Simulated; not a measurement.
# The energy per atom of IrS2 (Pnma)

Aim: the relaxed structure and energy per atom of IrS2 (Pnma), a reference for formation energies.

Main program and level: unnamed code; plane-wave PAW DFT, PBEsol; relaxation of a reference phase for chemical potentials; PAW set soft_1.

**1. Set-up**

The structure is orthorhombic, space group Pnma (No. 62). The conventional cell has a = 19.963 Å, b = 3.586 Å, c = 5.663 Å, α = 90.00°, β = 90.00°, γ = 90.00°. Nearest to Ir lie 6 S at 2.30 to 2.40 Å. Nearest to Ir lie 6 S at 2.33 to 2.41 Å. S has 3 Ir at 2.40 to 2.41 Å nearest. Nearest to S lie 3 Ir at 2.30 to 2.34 Å and 1 S at 2.34 Å. Nearest to S lie 3 Ir at 2.33 to 2.40 Å and 1 S at 2.34 Å. Nearest to S lie 3 Ir at 2.34 to 2.38 Å. Farther neighbours and most contacts between anions are not listed.

**2. Reference phase**

Cell and atoms are relaxed together, until forces and stress fall under their thresholds.

The input, pbesol/input.yaml:

```yaml
crystal:
  lattice:
    - [19.9627534, 0.0, 0.0]
    - [0.0, 3.5856948, 0.0]
    - [0.0, 0.0, 5.6625295]
  atoms:
    - { symbol: Ir, position: [0.80391746, 0.25, 0.94104573] }
    - { symbol: Ir, position: [0.19608254, 0.75, 0.05895427] }
    - { symbol: Ir, position: [0.69608254, 0.75, 0.44104573] }
    - { symbol: Ir, position: [0.30391746, 0.25, 0.55895427] }
    - { symbol: Ir, position: [0.57730613, 0.25, 0.92657031] }
    - { symbol: Ir, position: [0.42269387, 0.75, 0.07342969] }
    - { symbol: Ir, position: [0.92269387, 0.75, 0.42657031] }
    - { symbol: Ir, position: [0.07730613, 0.25, 0.57342969] }
    - { symbol: S, position: [0.49136998, 0.25, 0.22292644] }
    - { symbol: S, position: [0.50863002, 0.75, 0.77707356] }
    - { symbol: S, position: [0.00863002, 0.75, 0.72292644] }
    - { symbol: S, position: [0.99136998, 0.25, 0.27707356] }
    - { symbol: S, position: [0.2635329, 0.25, 0.17863762] }
    - { symbol: S, position: [0.7364671, 0.75, 0.82136238] }
    - { symbol: S, position: [0.2364671, 0.75, 0.67863762] }
    - { symbol: S, position: [0.7635329, 0.25, 0.32136238] }
    - { symbol: S, position: [0.35884653, 0.25, 0.93695433] }
    - { symbol: S, position: [0.64115347, 0.75, 0.06304567] }
    - { symbol: S, position: [0.14115347, 0.75, 0.43695433] }
    - { symbol: S, position: [0.85884653, 0.25, 0.56304567] }
    - { symbol: S, position: [0.62342836, 0.25, 0.54604613] }
    - { symbol: S, position: [0.37657164, 0.75, 0.45395387] }
    - { symbol: S, position: [0.87657164, 0.75, 0.04604613] }
    - { symbol: S, position: [0.12342836, 0.25, 0.95395387] }
basis:
  ecutwfc: 420
  xc_grid: 2
hamiltonian:
  xc: pbesol
  pseudopotentials: { kind: paw, paw: { folder: soft_1 }, xc_functional: pbe }
kpoints:
  mp_grid: { grid: [2, 8, 5] }
scf:
  occupations: { method: fermi_dirac, width: 0.01 }
  max_iter: 150
output:
  forces: true
  stress: true
relax:
  f_tol: 0.01
  max_steps: 60
  cell: {}
checkpoint:
  write: "../pbesol.run"
  compress: false
  write_wavefunctions: false
  write_every: 100000
```

On the command line:

```
dft run input.yaml --threads 4 --pin off --max-ram 7536MiB --backend cpu --events-out ev --progress --plain --runs-dir out
```

Numbers of over 12 decimals in the logs are rounded to 6 here.

Log:

```text
[... repeated set-up lines and file paths are left out, and long positions are rounded to six places ...]
Engine: dft, aarch64-unknown-linux-gnu
Pseudopotentials: kind: paw
Pseudopotential: Ir, paw, valence charge 17, recommended cutoff 420 eV (normal), soft_1/Ir.paw
Pseudopotential: S, paw, valence charge 6, recommended cutoff 420 eV (normal), soft_1/S.paw
Functional definition: PBEsol
  exchange = pbesol_x
  correlation = pbesol_c
Crystal: 24 atoms, lattice volume = 405.326 Å³
Basis set: ecut = 420 eV, 7879 PW (Γ), exchange–correlation on 270×48×80 points (8 copies of the dense FFT grid, shifted against one another)
Bands: 140, of which v1, the nominal top of the filled ones, is band 116 counted from 1 (115 counted from 0)
Symmetry: 8 space group operations
Space group: Pnma (ITA 62), of the structure as read, at distance tolerance 7.4e-5 Å
k-points: 30 of 80
Non-local potential: Ir, projectors of the file, l = 0: 3, l = 1: 2, l = 2: 2, l = 3: 1
Non-local potential: S, projectors of the file, l = 0: 2, l = 1: 2, l = 2: 1
PAW form: soft (Blöchl's): semilocal exchange-correlation on the pseudo side does not see the compensation charge
PAW frozen core: Ir, regenerated for the run's functional, and the local potential with it (the file was generated under x = pbe(κ = 0.804, μ = 0.219515), c = pbe(β = 0.066725))
PAW frozen core: S, regenerated for the run's functional, and the local potential with it (the file was generated under x = pbe(κ = 0.804, μ = 0.219515), c = pbe(β = 0.066725))
PAW one-centre angular grid: Ir, 590 points (default); XC on 64 Gauss nodes
PAW one-centre angular grid: S, 110 points (default); XC on 64 Gauss nodes
Initial density: superposition of atomic densities (chi_scale 0.1, normalization cell, long waves kept (reshape's long-wave potential 0.07 eV rms))
Initial wavefunctions: pseudopotential atomic-orbital guess
Functional: x = pbesol(κ = 0.804, μ = 0.123457), c = pbesol(β = 0.046)
SCF iter   1: F=—  HF=-108578.766325 eV  |F-HF|=—  |Δ(HF+E_count)|=         —  Δρ=6.66e-2  dr2=2.28e1  ethr=3.10e-3  ⟨swp⟩=7.4  Hψ=18763  notcnv=0  defer=76
preconditioner: auto → Resta (q_TF=auto, 2.486 Å⁻¹)  ε∞=8.8  [insulator: Δε(μ)=0.640 eV  Ē_g=8.547 eV  σ=0.010 eV  W_gap=1.00  n_scr=116 (ndim 8)  ℏωp=23.9 eV  f_vac=0.005  D(μ)=0.00/eV (n_scr^D=0)  ε∞_Penn≈8.8]
SCF iter   2: F=—  HF=-108575.166042 eV  |F-HF|=—  |Δ(HF+E_count)|=    3.60e0  Δρ=3.61e-2  dr2=6.61e0  ethr=3.10e-3  ⟨swp⟩=2.2  Hψ=5174  notcnv=0  defer=564
SCF iter   3: F=—  HF=-108573.857984 eV  |F-HF|=—  |Δ(HF+E_count)|=    1.31e0  Δρ=5.27e-3  dr2=1.23e-1  ethr=2.85e-3  ⟨swp⟩=3.1  Hψ=6936  notcnv=0  defer=561
SCF iter   4: F=—  HF=-108573.853413 eV  |F-HF|=—  |Δ(HF+E_count)|=   4.57e-3  Δρ=1.65e-3  dr2=2.29e-2  ethr=5.29e-5  ⟨swp⟩=3.2  Hψ=7429  notcnv=0  defer=572
SCF iter   5: F=—  HF=-108573.853000 eV  |F-HF|=—  |Δ(HF+E_count)|=   4.12e-4  Δρ=4.62e-4  dr2=1.47e-3  ethr=9.87e-6  ⟨swp⟩=2.5  Hψ=5841  notcnv=0  defer=572
SCF iter   6: F=—  HF=-108573.853695 eV  |F-HF|=—  |Δ(HF+E_count)|=   6.94e-4  Δρ=1.35e-4  dr2=1.33e-4  ethr=6.32e-7  ⟨swp⟩=2.0  Hψ=5741  notcnv=0  defer=572
SCF iter   7: F=—  HF=-108573.853805 eV  |F-HF|=—  |Δ(HF+E_count)|=   1.10e-4  Δρ=3.67e-5  dr2=8.88e-6  ethr=5.74e-8  ⟨swp⟩=2.0  Hψ=6140  notcnv=0  defer=572
SCF iter   8: F=—  HF=-108573.854166 eV  |F-HF|=—  |Δ(HF+E_count)|=   3.61e-4  Δρ=9.62e-6  dr2=7.21e-7  ethr=3.83e-9  ⟨swp⟩=2.0  Hψ=6190  notcnv=0  defer=572
SCF iter   9: F=-108573.854166 eV  HF=-108573.854166 eV  |F-HF|=4.51e-10  |Δ(HF+E_count)|=   2.33e-7  Δρ=2.10e-6  dr2=2.69e-8  ethr=4.31e-11  ⟨swp⟩=5.7  Hψ=15894  notcnv=0
SCF 1 converged in 9 iterations: F = -108573.854166 eV  dr2 = 2.69e-8
  greatest PAW one-centre occupation: 1.000 electrons in one spin orbital (limit 2), on the Ir atom at site 7 (counted from 0), in its partial waves of l = 0
relax step   1: F+E_penalty+E_count = -108573.85416629 eV  Δ(F+E_penalty+E_count) = +0.000e0 eV  max|allowed force component| = 2.090e-1 eV/Å  Δτ_max = 0.0000 Å  P = -4.028 GPa  Ω = 405.326 Å³  (9 SCF iters, dr2 threshold 1.00e-7 eV, accepted)
[... the SCF cycles and remarks between the steps are left out from here to the last step ...]
relax step   2: F+E_penalty+E_count = -108573.95223198 eV  Δ(F+E_penalty+E_count) = -9.807e-2 eV  max|allowed force component| = 2.241e-1 eV/Å  Δτ_max = 0.0560 Å  P = +1.186 GPa  Ω = 390.905 Å³  energy of the carried Pulay correction = +4.796e-3 eV  (7 SCF iters, dr2 threshold 2.40e-6 eV, accepted)
relax step   3: F+E_penalty+E_count = -108573.99812044 eV  Δ(F+E_penalty+E_count) = -4.589e-2 eV  max|allowed force component| = 6.774e-2 eV/Å  Δτ_max = 0.0373 Å  P = -0.048 GPa  Ω = 395.258 Å³  energy of the carried Pulay correction = +3.330e-3 eV  (7 SCF iters, dr2 threshold 2.40e-6 eV, accepted)
relax step   4: F+E_penalty+E_count = -108573.99946918 eV  Δ(F+E_penalty+E_count) = -1.349e-3 eV  max|allowed force component| = 3.346e-2 eV/Å  Δτ_max = 0.0035 Å  P = -0.027 GPa  Ω = 395.086 Å³  energy of the carried Pulay correction = +3.388e-3 eV  (6 SCF iters, dr2 threshold 2.87e-7 eV, accepted)
relax step   5: F+E_penalty+E_count = -108573.99984906 eV  Δ(F+E_penalty+E_count) = -3.799e-4 eV  max|allowed force component| = 1.087e-2 eV/Å  Δτ_max = 0.0022 Å  P = +0.016 GPa  Ω = 394.922 Å³  energy of the carried Pulay correction = +3.443e-3 eV  (6 SCF iters, dr2 threshold 7.00e-8 eV, accepted)
relax step   6: F+E_penalty+E_count = -108573.99988609 eV  Δ(F+E_penalty+E_count) = -3.703e-5 eV  max|allowed force component| = 2.702e-3 eV/Å  Δτ_max = 0.0008 Å  P = +0.002 GPa  Ω = 394.964 Å³  energy of the carried Pulay correction = +3.429e-3 eV  (7 SCF iters, dr2 threshold 7.38e-9 eV, accepted)
Initial wavefunctions: pseudopotential atomic-orbital guess (no wavefunctions were taken with the density)
iter 1 solved again at ethr=3.41e-7 eV; its pass at ethr=3.10e-3 eV (dr2=7.91e-4 eV) is discarded
SCF iter   1: F=—  HF=-108573.996166 eV  |F-HF|=—  |Δ(HF+E_count)|=         —  Δρ=4.43e-5  dr2=1.17e-6  ethr=3.41e-7  ⟨swp⟩=5.2  Hψ=32758  notcnv=0
SCF iter   2: F=—  HF=-108573.996493 eV  |F-HF|=—  |Δ(HF+E_count)|=   3.27e-4  Δρ=2.31e-5  dr2=2.92e-7  ethr=5.04e-10  ⟨swp⟩=3.2  Hψ=9706  notcnv=0
SCF iter   3: F=—  HF=-108573.996493 eV  |F-HF|=—  |Δ(HF+E_count)|=   3.32e-7  Δρ=3.39e-6  dr2=5.47e-8  ethr=1.26e-10  ⟨swp⟩=2.2  Hψ=7509  notcnv=0
SCF iter   4: F=—  HF=-108573.996493 eV  |F-HF|=—  |Δ(HF+E_count)|=   4.31e-9  Δρ=6.35e-7  dr2=1.14e-9  ethr=2.36e-11  ⟨swp⟩=2.8  Hψ=6871  notcnv=0
SCF iter   5: F=—  HF=-108573.996493 eV  |F-HF|=—  |Δ(HF+E_count)|=  1.46e-11  Δρ=2.83e-7  dr2=2.72e-10  ethr=1.00e-12  ⟨swp⟩=5.7  Hψ=15645  notcnv=0
SCF iter   6: F=-108573.996493 eV  HF=-108573.996493 eV  |F-HF|=5.82e-11  |Δ(HF+E_count)|=    0.00e0  Δρ=1.16e-7  dr2=8.32e-11  ethr=1.00e-12  ⟨swp⟩=4.0  Hψ=13074  notcnv=0
SCF 7 converged in 6 iterations: F = -108573.996493 eV  dr2 = 8.32e-11
relax step   7: F+E_penalty+E_count = -108573.99649299 eV  Δ(F+E_penalty+E_count) = +3.393e-3 eV  max|allowed force component| = 2.757e-3 eV/Å  Δτ_max = 0.0000 Å  P = +0.001 GPa  Ω = 394.964 Å³  stress off target by 1.09e-2 GPa  SCF on the basis re-selected at this cell (its energy is not comparable with the rows above)  (6 SCF iters)
basis re-selected at this cell: Δ(F+E_penalty+E_count) = +3.393e-3 eV, ΔP = -0.000 GPa vs the last step (what re-selecting the basis moved, of the pressure what is left beyond the Pulay correction that the steps carried, after the strain that the cell walked [...]
SCF converged after 6 iterations
Free energy (F): -108573.996493 eV
Harris-Foulkes:  -108573.996493 eV  (|F-HF|=5.82e-11)
Internal energy: -108573.996493 eV  (E = F + TS)
E sigma→0 (E₀):  -108573.996493 eV
Fermi energy:    13.229264 eV
--- Per-component energies (eV) ---
  E_band       = -1886.006404
  E_kinetic    = 6034.665985
  E_local      = -18671.955337  (includes V_loc(G=0)·N_el)
  E_nonlocal   = 2096.810693
  E_hartree    = 7229.599351
  E_xc         = -3248.263870
  E_vxc        = -3383.495126  (∫ρ·V_xc dr)
  E_paw        = -82517.644180  (= ΣΔE_a)
  E_vpaw       = -2421.233508  (= ΣTr[D̂ρ^β])
  E_aug_tail   = 0.002840  (compensation charges beyond the density's cutoff)
  E_ewald      = -19500.325948
  E_core_change = 3.113975  (= ΣΔE_core)
  E_smearing   = -0.000000  (= −TS)
  E_closure    = 0.000000  (closes the sum)
  Σ components = -108573.996493   (vs F -108573.996493, Δ=0.00e0)
--- Forces (eV/Å), atoms counted from 1 ---
  atom   1  Ir    -0.00145080     0.00000000    -0.00009190
  atom   2  Ir     0.00145080     0.00000000     0.00009190
  atom   3  Ir     0.00145080     0.00000000    -0.00009190
  atom   4  Ir    -0.00145080     0.00000000     0.00009190
  atom   5  Ir     0.00143433     0.00000000     0.00144753
  atom   6  Ir    -0.00143433     0.00000000    -0.00144753
  atom   7  Ir    -0.00143433     0.00000000     0.00144753
  atom   8  Ir     0.00143433     0.00000000    -0.00144753
  atom   9  S      0.00174528     0.00000000    -0.00012513
  atom  10  S     -0.00174528     0.00000000     0.00012513
  atom  11  S     -0.00174528     0.00000000    -0.00012513
  atom  12  S      0.00174528     0.00000000     0.00012513
  atom  13  S     -0.00131219     0.00000000     0.00161061
  atom  14  S      0.00131219     0.00000000    -0.00161061
  atom  15  S      0.00131219     0.00000000     0.00161061
  atom  16  S     -0.00131219     0.00000000    -0.00161061
  atom  17  S      0.00135356     0.00000000    -0.00091648
  atom  18  S     -0.00135356     0.00000000     0.00091648
  atom  19  S     -0.00135356     0.00000000    -0.00091648
  atom  20  S      0.00135356     0.00000000     0.00091648
  atom  21  S     -0.00275661     0.00000000    -0.00023324
  atom  22  S      0.00275661     0.00000000     0.00023324
  atom  23  S      0.00275661     0.00000000    -0.00023324
  atom  24  S     -0.00275661     0.00000000     0.00023324
  max |Σ_I F_I| component: 2.98e-19 eV/Å
--- Stress (GPa, compression-positive) ---
        0.010949       0.000000       0.000000
        0.000000      -0.005581       0.000000
        0.000000       0.000000      -0.001608
  P = ⅓ Tr σ = 0.0013 GPa (0.013 kbar)
--- Relaxed structure (6 steps of the walk, 6 accepted, 1 SCFs on fresh bases) ---
  F+E_penalty+E_count = -108573.99649299 eV   max|allowed force component| = 2.757e-3 eV/Å   (the final SCF, on the basis selected at the relaxed cell)
  cell:  # Å, volume = 394.9636 Å³
    - [19.714960, 0, 0]
    - [0, 3.575537, 0]
    - [0, 0, 5.602990]
  atoms:
    - { symbol: Ir, position: [0.804029, 0.25, 0.937036] }
    - { symbol: Ir, position: [0.195971, 0.75, 0.062964] }
    - { symbol: Ir, position: [0.695971, 0.75, 0.437036] }
    - { symbol: Ir, position: [0.304029, 0.25, 0.562964] }
    - { symbol: Ir, position: [0.577691, 0.25, 0.925847] }
    - { symbol: Ir, position: [0.422309, 0.75, 0.074153] }
    - { symbol: Ir, position: [0.922309, 0.75, 0.425847] }
    - { symbol: Ir, position: [0.077691, 0.25, 0.574153] }
    - { symbol: S, position: [0.491333, 0.25, 0.224341] }
    - { symbol: S, position: [0.508667, 0.75, 0.775659] }
    - { symbol: S, position: [0.008667, 0.75, 0.724341] }
    - { symbol: S, position: [0.991333, 0.25, 0.275659] }
    - { symbol: S, position: [0.262952, 0.25, 0.182193] }
    - { symbol: S, position: [0.737048, 0.75, 0.817807] }
    - { symbol: S, position: [0.237048, 0.75, 0.682193] }
    - { symbol: S, position: [0.762952, 0.25, 0.317807] }
    - { symbol: S, position: [0.359148, 0.25, 0.939058] }
    - { symbol: S, position: [0.640852, 0.75, 0.060942] }
    - { symbol: S, position: [0.140852, 0.75, 0.439058] }
    - { symbol: S, position: [0.859148, 0.25, 0.560942] }
    - { symbol: S, position: [0.623034, 0.25, 0.543102] }
    - { symbol: S, position: [0.376966, 0.75, 0.456898] }
    - { symbol: S, position: [0.876966, 0.75, 0.043102] }
    - { symbol: S, position: [0.123034, 0.25, 0.956898] }
```

Elapsed: 3.6 min, on 4 threads of Arm Neoverse V1, shared host; peak memory 2 GiB.

The steps of the relaxation:

| step | energy less that of the first step (eV) | largest force component (eV/Å) | pressure (GPa) | volume (Å³) |
| --- | --- | --- | --- | --- |
| 1 | 0.0000 | 0.2090 | -4.03 | 405.33 |
| 2 | -0.0981 | 0.2241 | 1.19 | 390.91 |
| 3 | -0.1440 | 0.0677 | -0.05 | 395.26 |
| 4 | -0.1453 | 0.0335 | -0.03 | 395.09 |
| 5 | -0.1457 | 0.0109 | 0.02 | 394.92 |
| 6 | -0.1457 | 0.0027 | 0.00 | 394.96 |
| 7* | -0.1423 | 0.0028 | 0.00 | 394.96 |

Relaxation steps marked * repeat the geometry before them on a plane-wave basis chosen anew for their cell, so energy and pressure can jump there.

Forces are held to the 8 operations that the run works with; a distortion that breaks them can't arise in this run.

| conventional cell, symmetrised | before | after | change |
| --- | --- | --- | --- |
| a (Å) | 19.963 | 19.715 | -1.2 % |
| b (Å) | 3.586 | 3.576 | -0.3 % |
| c (Å) | 5.663 | 5.603 | -1.1 % |
| volume (Å³/atom) | 16.89 | 16.46 | -2.6 % |

The atoms that moved most (Å, as changes of fractional coordinates times the final cell):

| atom | dx | dy | dz | length |
| --- | --- | --- | --- | --- |
| S13 | -0.011 | 0.000 | 0.020 | 0.023 |
| S15 | 0.011 | 0.000 | 0.020 | 0.023 |
| S14 | 0.011 | 0.000 | -0.020 | 0.023 |
| S16 | -0.011 | 0.000 | -0.020 | 0.023 |
| Ir4 | 0.002 | 0.000 | 0.022 | 0.023 |
| Ir2 | -0.002 | 0.000 | 0.022 | 0.023 |
| Ir1 | 0.002 | 0.000 | -0.022 | 0.023 |
| Ir3 | -0.002 | 0.000 | -0.022 | 0.023 |

Final coordinates:

```xyz
24
Lattice="19.7150 0.0000 0.0000 0.0000 3.5755 0.0000 0.0000 0.0000 5.6030" Properties=species:S:1:pos:R:3 pbc="T T T"
Ir   15.8514    0.8939    5.2502
Ir    3.8636    2.6817    0.3528
Ir   13.7210    2.6817    2.4487
Ir    5.9939    0.8939    3.1543
Ir   11.3892    0.8939    5.1875
Ir    8.3258    2.6817    0.4155
Ir   18.1833    2.6817    2.3860
Ir    1.5317    0.8939    3.2170
S     9.6866    0.8939    1.2570
S    10.0283    2.6817    4.3460
S     0.1709    2.6817    4.0585
S    19.5441    0.8939    1.5445
S     5.1841    0.8939    1.0208
S    14.5309    2.6817    4.5822
S     4.6734    2.6817    3.8223
S    15.0416    0.8939    1.7807
S     7.0806    0.8939    5.2615
S    12.6344    2.6817    0.3415
S     2.7769    2.6817    2.4600
S    16.9381    0.8939    3.1430
S    12.2831    0.8939    3.0430
S     7.4319    2.6817    2.5600
S    17.2894    2.6817    0.2415
S     2.4256    0.8939    5.3615
```

Numbers from this step:

* energy per atom on the program's zero: -4523.9165 eV

The relaxation ends with a largest force component of 0.0028 eV/Å and a pressure of 0.00 GPa.

**3. Results**

| Quantity | Value |
| --- | --- |
| formation energy from Ir (fcc) and S (Pnnm) | -0.515 eV/atom |
| volume per atom, start and end | 16.89 and 16.46 Å³ |
| cell vectors at the end, lengths | 19.715, 3.576, 5.603 Å |

The cell shrank by 2.6 % in volume. From the first step to the last the energy fell by 0.142 eV, across changes of basis, and the largest move was 0.023 Å (S13 and 7 other atoms alike). The energy per atom is on the program's own zero and has a meaning only in differences between runs alike.

[Logs are printed without paths, hosts, clocks, repeated set-up lines and the standing remarks that a program may print on its own settings, such as how far it seeks lower states.]

[Elemental Th, Pa, Ac and Ra were run at their measured lattice, without relaxation.]

[Hosts, paths, dates, database ids (printed as entryN), source tags and the programs' standing remarks are cut or masked in the printed files.]
